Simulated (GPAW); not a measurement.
Two runs on Diamond (Fd-3m, 2 atoms a cell).

It takes space group Fd-3m (No. 227, cubic). Conventional cell: a = 3.567 Å, b = 3.567 Å, c = 3.567 Å, α = 90.00°, β = 90.00°, γ = 90.00°. Nearest to C lie 4 C at 1.54 Å.

```
C
1.0
     0.00000    1.78337    1.78337
     1.78337    0.00000    1.78337
     1.78337    1.78337    0.00000
C
2
Direct
  0.00000 0.00000 0.00000
  0.25000 0.25000 0.25000
```

The cell and positions come from the Crystallography Open Database and are kept as given unless a step says otherwise.

The first (GPAW, G0W0 on LDA, PAW, 8×8×8 mesh, 59 bands, screening to 175 eV, Godby-Needs plasmon pole) moved the gap on the mesh from 4.10 eV to 5.38 eV.

Q: What gap does the second give (GPAW, G0W0 with rALDA vertex on LDA, PAW, 8×8×8 mesh, 27 bands, screening to 105 eV, Godby-Needs plasmon pole)?

5.28 eV, that is −0.09 eV from the first. 

These stock PAW sets were not made for GW.

In the G0W0 with rALDA vertex run levels were corrected at 2 k points alone, so a gap called «on the mesh» is the least over those, and an edge elsewhere would be missed.

Measured cost of this study's runs, whether or not they are used above (GPAW, LDA, C, 2 atoms, k-mesh 8×8×8, cutoff 600 eV):

| run | bands | screening cutoff | frequencies | hardware | wall time |
| --- | --- | --- | --- | --- | --- |
| states at fixed density | 69 | – | – | 12 MPI ranks of Arm Neoverse V1, overloaded host | 11 s |
| GW | 59 | 175 eV | plasmon pole | 12 MPI ranks of Arm Neoverse V1, shared host | 2.3 min |
| GW | 27 | 105 eV | plasmon pole | 12 MPI ranks of Arm Neoverse V1, shared host | 48 s |

Each time is that of one step. Some steps read the files of earlier runs, which need not all be listed here.

[Paths, hosts, dates, memory and timing lines, banners, echoed tables and standing remarks are left out of the program output.]

[Logs are printed without paths, hosts, clocks, repeated set-up lines and the standing remarks that a program may print on its own settings, such as how far it seeks lower states.]

[Runs of the session that timed out or met a known fault of the program may be left out.]

[Hosts, paths, dates, database ids (printed as entryN), source tags and the programs' standing remarks are cut or masked in the printed files.]
